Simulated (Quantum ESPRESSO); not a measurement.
# Monolayer H-MoS2: surface electronic structure, part 3 of 3

How far below the vacuum do the levels of monolayer H-MoS2 lie, and where along the normal do they sit?

From the literature, measured:
- Band energy, valence band maximum at K above that at Gamma: 0.16 eV (scanning tunnelling spectroscopy; monolayer grown on HOPG; 77 K; Difference of STS thresholds assigned to K and Gamma; monolayer on graphite). “Determination of band alignment in the single-layer MoS2/WSe2 heterojunction”, 2015, pmc:4518320.
- Spin–orbit splitting, valence band splitting at K: 144 meV (ARPES, EDC fit, hv=31 eV; MBE-grown epitaxial monolayer islands on graphene/Ir(111); 20 K; From a fit to the energy distribution curve at K; supported on graphene/Ir(111)). “Narrow photoluminescence peak of epitaxial MoS2 on graphene/Ir(111)”, 2018, arxiv:1809.01886.
- Band energy, apparent valence band maximum below Fermi level: 0.29 eV (valence band photoemission, 60 eV, leading-edge extrapolation; CVD monolayer transferred onto Cu(111) foil, as prepared; 300 K; Apparent valence band maximum from a least-squares edge fit; depends on doping and the Cu substrate). “Unraveling High‐Yield Phase‐Transition Dynamics in Transition Metal Dichalcogenides on Metallic Substrates”, 2019, pmc:6446595.

Quantum ESPRESSO 7.5; DFT, PBE, plane waves, ultrasoft GBRV pseudopotentials, scalar-relativistic (the session's first sound run).

So far. Step 2 (The crystal that the slab is cut from: self-consistent …): At this level the gap is 0.96 eV on the k-mesh of the self-consistent run, which can miss the band edges.

### Step 9. Bands by layer

The bands are solved at chosen points on the fixed potential, and their plane-wave coefficients give each state's share by layer.

The input, bands.in:

```
&control
  calculation = 'bands'
  prefix = 'pes'
  outdir = './tmp'
  pseudo_dir = './pp'
  verbosity = 'high'
/
&system
  ibrav = 0
  nat = 3
  ntyp = 2
  ecutwfc = 40.0
  ecutrho = 200.0
  occupations = 'smearing'
  nbnd = 21
  smearing = 'fd'
  degauss = 0.00147
/
&electrons
  conv_thr = 3e-09
  mixing_beta = 0.3
  electron_maxstep = 120
  mixing_mode = 'local-TF'
  diago_full_acc = .true.
/
ATOMIC_SPECIES
S 32.0600 s_pbe_v1.4.uspp.F.UPF
Mo 95.9500 mo_pbe_v1.uspp.F.UPF
CELL_PARAMETERS angstrom
 3.152601260 0.000000000 0.000000000
 -1.576300630 2.730232780 0.000000000
 0.000000000 0.000000000 18.081150000
ATOMIC_POSITIONS crystal
S 0.000000000 0.000000000 0.586607180
Mo 0.666666670 0.333333330 0.499942170
S 0.000000000 0.000000000 0.413280580
K_POINTS crystal
48
 0.33333333 0.33333333 0.00000000 1
 0.31666667 0.31666667 0.00000000 1
 0.30000000 0.30000000 0.00000000 1
 0.28333333 0.28333333 0.00000000 1
 0.26666667 0.26666667 0.00000000 1
 0.25000000 0.25000000 0.00000000 1
 ! [... 40 more points ...]
 0.36666667 0.26666667 0.00000000 1
 0.35000000 0.30000000 0.00000000 1
```

Command:

```console
OMP_NUM_THREADS=1 mpirun -n 8 pw.x -nk 8 -in bands.in > bands.out
```

It took 20 s on 8 MPI ranks of Arm Neoverse N1, shared host.

A(k,E), total over k along the path and E. Zero: valence-band maximum.

Values in eV⁻¹, 12 rows by 16 columns, each cell a mean:
```
1.01 0.45 0.23 0.62 0.96 0.43 0.36 0.31 0.73 1.02 1.43 1.26 1.19 1.56 1.09 1.03
1.04 1.73 1.92 1.82 2.03 3.37 3.61 3.59 2.72 1.83 1.20 1.34 1.48 1.45 1.13 1.02
0.96 0.89 0.98 1.13 1.01 0.31 0.17 0.20 0.62 1.15 1.15 0.71 0.56 0.56 0.87 0.96
0.12 0.07 0.08 0.10 0.10 0.10 0.10 0.10 0.09 0.08 0.07 0.07 0.07 0.07 0.08 0.12
0.95 0.75 0.20 0.19 0.70 0.98 0.99 0.99 0.90 0.28 0.11 0.16 0.30 0.74 0.91 0.95
0.11 0.40 1.54 1.84 1.37 1.14 1.27 1.23 1.17 1.66 1.82 1.88 1.73 0.76 0.18 0.11
0.97 0.97 0.84 1.05 1.45 1.95 2.09 2.02 1.89 1.68 1.21 1.04 1.02 1.54 1.26 0.96
1.23 1.73 1.16 1.10 1.76 1.93 1.73 1.82 1.75 0.88 1.02 1.00 0.96 0.98 1.65 1.34
1.83 1.30 1.72 1.93 0.87 0.14 0.08 0.10 0.44 1.65 1.66 1.08 1.03 1.07 1.10 1.72
1.19 1.56 1.49 0.98 0.76 0.19 0.09 0.11 0.46 0.92 0.91 1.06 1.08 1.06 1.10 1.19
0.89 0.48 0.24 0.12 0.29 0.83 0.92 0.90 0.58 0.16 0.48 0.95 0.98 1.01 0.97 0.90
0.05 0.04 0.03 0.03 0.03 0.04 0.05 0.04 0.03 0.03 0.03 0.06 0.08 0.07 0.05 0.05
```
Columns: k along the path (Å⁻¹) from 0 to 3.14; rows upwards: E (eV) from -7.12 to 4.19.

A(k,E), top over k along the path and E. Zero: valence-band maximum.

Ten even steps from '_' (0.00 eV⁻¹) to '@' (1.73 eV⁻¹), each cell a mean:
```
____________..::..________________..::::::::::::----________
......__________..::..........::::..__....__________::::....
::::::::::::..__..--##@@@@@@%%==::::..________________..::::
______......::--++++--......::==++==----::..________________
________..::::::..________________....______________________
____________________________________________________________
____________________________________________________________
____________________________________________________________
________________..................________________......____
______......::--::..____________......__..::----..__________
________::--::::..::::::::::::::::--::----::....::__________
____::::..__....__..::::--::::......------::::::::==::..____
::::..__..::..__::::::::..::::::::::..______........--::::::
--::..::..____..::::::......::::..__........________..--::--
::--++==--::::--::..__________..::::______........::::----::
::--::::::--==::__________________::==--::............::::::
::______....__________________________::--::........____..::
::::::::........__________________....____::----::::....::::
::::--::..______......______......____......______..--==::::
______________________......______________..::::::..________
____________________________________________________________
____________________________________________________________
```
Columns: k along the path (Å⁻¹) from 0 to 3.14; rows upwards: E (eV) from -7.12 to 4.19.

A(k,E), middle over k along the path and E. Zero: valence-band maximum.

Ten even steps from '0' (0.00 eV⁻¹) to '9' (1.31 eV⁻¹), each cell a mean:
```
100000110000000001121222331001
564100001100100111022100013665
225874211367776422211245665222
002455666531012566689999875200
553124431000000012221111111455
100000000000000000000000000001
000000000000000000000000000000
100000000000000000000000000011
565100001222222210000000134565
001454442000000013322344321000
000011100012221000254210100000
000000121122222223311000011000
100011114554335552100000001011
000110011268886310111000000100
122211223410001341000111111121
222223431000000013322211122222
100001000000000000011122211001
011112331000000012200000000000
111111002332113331122100001211
000000000012321000000111110000
000000000000000000000000000000
000000000000000000000000000000
```
Columns: k along the path (Å⁻¹) from 0 to 3.14; rows upwards: E (eV) from -7.12 to 4.19.

Peaks of A(k,E) at the labelled points: for each region the eleven nearest the zero at most, each over 6 % of that point's highest, and the highest may be left out; weight and spread sum the levels within three half widths or 0.3 eV, so near peaks share levels. Peaks of the spectral function, the first 40 of 79 rows:

```
point  weight on  E (eV)  A (1/eV)  weight near the peak  rms spread of levels (eV)
    K      total   -5.48     3.244                     1                          0
    K      total   -4.66     3.365                     1                          0
    K      total   -4.12      3.44                     1                          0
    K      total   -3.56     3.411                     1                          0
    K      total   -2.92     3.365                     1                          0
    K      total    -2.2     3.283                     1                          0
    K      total       0     3.217                     1                          0
    K      total    1.78     3.231                     1                          0
    K      total    3.04      3.31                     1                          0
    K      total    3.62     3.304                     1                          0
    K        top   -5.48     0.802                 0.246                          0
    K        top   -4.66     1.072                 0.321                          0
    K        top   -4.12     0.987                 0.286                          0
    K        top   -3.56      0.92                 0.266                          0
    K        top   -2.92     1.304                 0.394                          0
    K        top    -2.2     0.991                 0.301                          0
    K        top       0      0.37                 0.114                          0
    K        top    1.78     0.193                 0.057                          0
    K        top    3.04     0.956                 0.295                          0
    K        top    3.62     0.498                 0.147                          0
    K     middle   -5.48     0.346                 0.107                          0
    K     middle   -4.66     0.195                 0.052                          0
    K     middle   -4.12     0.487                 0.141                          0
    K     middle   -3.56     0.919                 0.282                          0
    K     middle    -2.2     0.374                 0.114                          0
    K     middle       0     1.895                 0.593                          0
    K     middle    1.78     1.581                 0.492                          0
    K     middle    3.04     0.684                 0.196                          0
    K     middle    3.62     1.595                 0.493                          0
    Γ      total   -5.68     3.181                     1                          0
    Γ      total   -2.58     6.467                     2                          0
    Γ      total   -1.86     3.678                     1                          0
    Γ      total   -1.44     6.566                     2                          0
    Γ      total   -0.08     3.254                     1                          0
    Γ      total    2.84     7.323                     4                      0.119
    Γ      total    3.08     7.359                     4                      0.119
    Γ        top   -5.68     0.685                 0.215                          0
    Γ        top   -2.58     0.812                 0.246                          0
    Γ        top   -1.86     1.074                  0.31                          0
    Γ        top   -1.46     1.308                 0.393                          0
```

States with weight above 0.08 nearest the zero at K of the zone, within the window kept, -5.9 to 4.2 eV (levels that the program groups as degenerate share a row):

```
E (eV)  weight, total  weight, top  weight, middle
 -5.49           1.00         0.25            0.11
 -4.65           1.00         0.32            0.05
 -4.12           1.00         0.29            0.14
 -3.56           1.00         0.27            0.28
 -2.92           1.00         0.39            0.02
 -2.21           1.00         0.30            0.11
  0.00           1.00         0.11            0.59
  1.78           1.00         0.06            0.49
  3.04           1.00         0.29            0.20
  3.62           1.00         0.15            0.49
```

States with weight above 0.08 nearest the zero at Γ of the zone, within the window kept, -5.9 to 4.2 eV (levels that the program groups as degenerate share a row):

```
E (eV)  weight, total  weight, top  weight, middle
 -5.69           1.00         0.21            0.36
 -2.58           2.00         0.25            0.91
 -1.86           1.00         0.31            0.05
 -1.45           2.00         0.39            0.34
 -0.08           1.00         0.23            0.20
  2.84           2.00         0.57            0.27
  3.08           2.00         0.68            0.44
```

States with weight above 0.08 nearest the zero at M of the zone, within the window kept, -5.9 to 4.2 eV (levels that the program groups as degenerate share a row):

```
E (eV)  weight, total  weight, top  weight, middle
 -5.85           1.00         0.29            0.14
 -4.87           1.00         0.34            0.05
 -4.11           1.00         0.24            0.31
 -3.16           1.00         0.21            0.14
 -1.93           1.00         0.33            0.08
 -0.91           1.00         0.33            0.08
 -0.64           1.00         0.18            0.33
  2.35           1.00         0.05            0.73
  2.85           1.00         0.11            0.48
  3.91           1.00         0.21            0.17
```

### Step 10. With spin–orbit coupling: self-consistent run

This step: DFT, PBE, plane waves, norm-conserving PseudoDojo pseudopotentials, with spin-orbit coupling (Quantum ESPRESSO 7.5).

Spin–orbit coupling splits and shifts levels of heavy atoms, so the bands are solved again with spinors.

The input, scf.in:

```
&control
  calculation = 'scf'
  prefix = 'pes'
  outdir = './tmp'
  pseudo_dir = './pp'
  tprnfor = .true.
/
&system
  ibrav = 0
  nat = 3
  ntyp = 2
  ecutwfc = 80.0
  ecutrho = 320.0
  occupations = 'smearing'
  nbnd = 42
  smearing = 'fd'
  degauss = 0.00147
  noncolin = .true.
  lspinorb = .true.
/
&electrons
  conv_thr = 3e-09
  mixing_beta = 0.3
  electron_maxstep = 120
  mixing_mode = 'local-TF'
/
ATOMIC_SPECIES
S 32.0600 S.upf
Mo 95.9500 Mo.upf
CELL_PARAMETERS angstrom
 3.152601260 0.000000000 0.000000000
 -1.576300630 2.730232780 0.000000000
 0.000000000 0.000000000 18.081150000
ATOMIC_POSITIONS crystal
S 0.000000000 0.000000000 0.586607180
Mo 0.666666670 0.333333330 0.499942170
S 0.000000000 0.000000000 0.413280580
K_POINTS automatic
12 12 1 0 0 0
```

Command:

```console
OMP_NUM_THREADS=1 mpirun -n 8 pw.x -nk 8 -in scf.in > scf.out
```

Run time: 3 min. Hardware: 8 MPI ranks; 24 min of CPU time.

Numbers from this step:

| Quantity | Value |
| --- | --- |
| free energy | -2515.5219 eV |
| Fermi energy | 0.3030 eV |
| gap on the k-mesh | 1.705 eV |

### Step 11. With spin–orbit coupling: planar potential

The input, pp.in:

```
&inputpp
  prefix = 'pes'
  outdir = './tmp'
  filplot = 'v.dat'
  plot_num = 11
/
```

The input, average.in:

```
1
v.dat
1.0
400
3
3.779
```

Command:

```console
OMP_NUM_THREADS=1 pp.x -in pp.in > pp.out
OMP_NUM_THREADS=1 average.x < average.in > average.out
```

Run time: 2 s. Hardware: 1 MPI rank.

Numbers from this step:

- ionisation potential, upper face: 5.840 eV
- upper vacuum level less the lowest empty level (Kohn–Sham affinity): 4.135 eV
- ionisation potential, lower face: 5.840 eV

From the valence-band maximum. Planar mean, electrostatic potential against z:

z (Å), planar mean, electrostatic potential (eV) and a bar from the least value:
```
        0        5.8 ##############################
        1        5.8 ##############################
        2        5.8 ##############################
        3        5.8 ##############################
        4        5.8 ##############################
        5        5.8 ##############################
        6        5.3 ##############################
        7       -4.8 ######################
        8       -6.9 ####################
        9      -32.1 
       10       -6.1 #####################
       11       -6.9 ####################
       12        5.2 #############################
       13        5.8 ##############################
       14        5.8 ##############################
       15        5.8 ##############################
       16        5.8 ##############################
       17        5.8 ##############################
       18        5.8 ##############################
```

### Step 12. With spin–orbit coupling

The bands are solved at chosen points on the fixed potential.

bands.in: that of step 9 with these lines changed.

```diff
@@ -11,8 +11,10 @@
   ntyp = 2
-  ecutwfc = 40.0
-  ecutrho = 200.0
+  ecutwfc = 80.0
+  ecutrho = 320.0
   occupations = 'smearing'
-  nbnd = 21
+  nbnd = 42
   smearing = 'fd'
   degauss = 0.00147
+  noncolin = .true.
+  lspinorb = .true.
 /
@@ -26,4 +28,4 @@
 ATOMIC_SPECIES
-S 32.0600 s_pbe_v1.4.uspp.F.UPF
-Mo 95.9500 mo_pbe_v1.uspp.F.UPF
+S 32.0600 S.upf
+Mo 95.9500 Mo.upf
 CELL_PARAMETERS angstrom
@@ -37,3 +39,3 @@
 K_POINTS crystal
-48
+61
  0.33333333 0.33333333 0.00000000 1
@@ -44,4 +46,4 @@
  0.25000000 0.25000000 0.00000000 1
- ! [... 40 more points ...]
- 0.36666667 0.26666667 0.00000000 1
- 0.35000000 0.30000000 0.00000000 1
+ ! [... 53 more points ...]
+ 0.34166667 0.31666667 0.00000000 1
+ 0.33333333 0.33333333 0.00000000 1
```

Command:

```console
OMP_NUM_THREADS=1 mpirun -n 8 pw.x -nk 8 -in bands.in > bands.out
```

Run time: 5 min. Hardware: 8 MPI ranks; 40 min of CPU time.

This step gave:

| Item | Value |
| --- | --- |
| gap on the path | 1.705 eV |
| least direct gap on the path | 1.705 eV |
| valence top on path | 0 eV |

Electronic bands along the path, in eV, zero at the valence-band maximum; v1 is the highest filled band, c1 the lowest empty one:

```
  point     v4     v3     v2     v1    c1    c2    c3    c4
      K  -2.29  -2.27  -0.15   0.00  1.71  1.71  2.95  2.98
halfway  -1.15  -1.11  -0.91  -0.83  1.82  1.89  2.46  2.47
      Γ  -1.48  -1.48  -0.15  -0.15  2.73  2.73  2.81  2.81
halfway  -1.43  -1.43  -0.83  -0.83  2.09  2.09  2.35  2.35
      M  -0.98  -0.98  -0.71  -0.71  2.27  2.27  2.78  2.78
halfway  -2.01  -2.00  -0.43  -0.32  2.14  2.19  2.99  3.14
      K  -2.29  -2.27  -0.15   0.00  1.71  1.71  2.95  2.98
```

The path shows a direct gap of 1.71 eV (valence top at K, conduction bottom at K).

### Step 13. Outcome

| Property | Result |
| --- | --- |
| ionisation potential | 5.92 eV |
| electron affinity (Kohn–Sham) | 4.14 eV |

In words: The valence top of monolayer H-MoS2 lies 5.92 eV below the vacuum and the lowest empty level 4.14 eV without spin–orbit coupling (5.84 and 4.13 eV with it). The gap on the path is direct at K; with spin–orbit coupling it is direct at K, 1.71 eV. The scalar-relativistic gap is 0.83 eV wider than in the crystal as given, the usual direction, since the bands that disperse along the stacking narrow in few sheets; relaxation of the sheet may add to it. At 21.2 eV the valence spectrum has its highest listed peaks within 10.7 eV at 0.8 eV (Mo 4d), 1.9 eV (Mo 4d), 3.2 eV (Mo 4d), 3.9 eV (Mo 4d) and 5.1 eV (Mo 4d). At 1486.7 eV the valence spectrum has its highest listed peaks within 13 eV at 0.8 eV (Mo 4d), 1.9 eV (Mo 4d), 3.2 eV (Mo 4d), 3.9 eV (mixed, Mo 4d leading) and 12.2 eV (S 3s). The shell named is the one with most of the intensity, cross sections included, not always the one with most states there. In the main run, from 1486.7 eV towards hard X-rays the S 3s share grows by 34 points, as its cross section falls more slowly with photon energy than those of the shells it gains on. Against experiment, the valence top at K less that at Γ, with spin–orbit coupling, is 0.15 eV here and 0.16 eV measured (“Determination of band alignment in the single-layer MoS2/WSe2 heterojunction”, 2015, pmc:4518320), alike to 0.05 eV. Against experiment, the spin–orbit splitting of the valence top at K is 0.15 eV here and 0.14 eV measured (“Narrow photoluminescence peak of epitaxial MoS2 on graphene/Ir(111)”, 2018, arxiv:1809.01886), alike to 0.05 eV. The measured sheets lay on substrates, which the free-standing cell leaves out. The affinity uses the Kohn–Sham gap, which is too small, so the true affinity is lower and the true ionisation potential usually higher.

[Logs are printed without paths, hosts, clocks, repeated set-up lines and the standing remarks that a program may print on its own settings, such as how far it seeks lower states.]

[Hosts, paths, dates, database ids (printed as entryN), source tags and the programs' standing remarks are cut or masked in the printed files.]

[Maps of the electrostatic potential energy from the unnamed code leave out the sawtooth potential of an applied field or a dipole correction, so their vacuum need not be flat; work functions include it.]
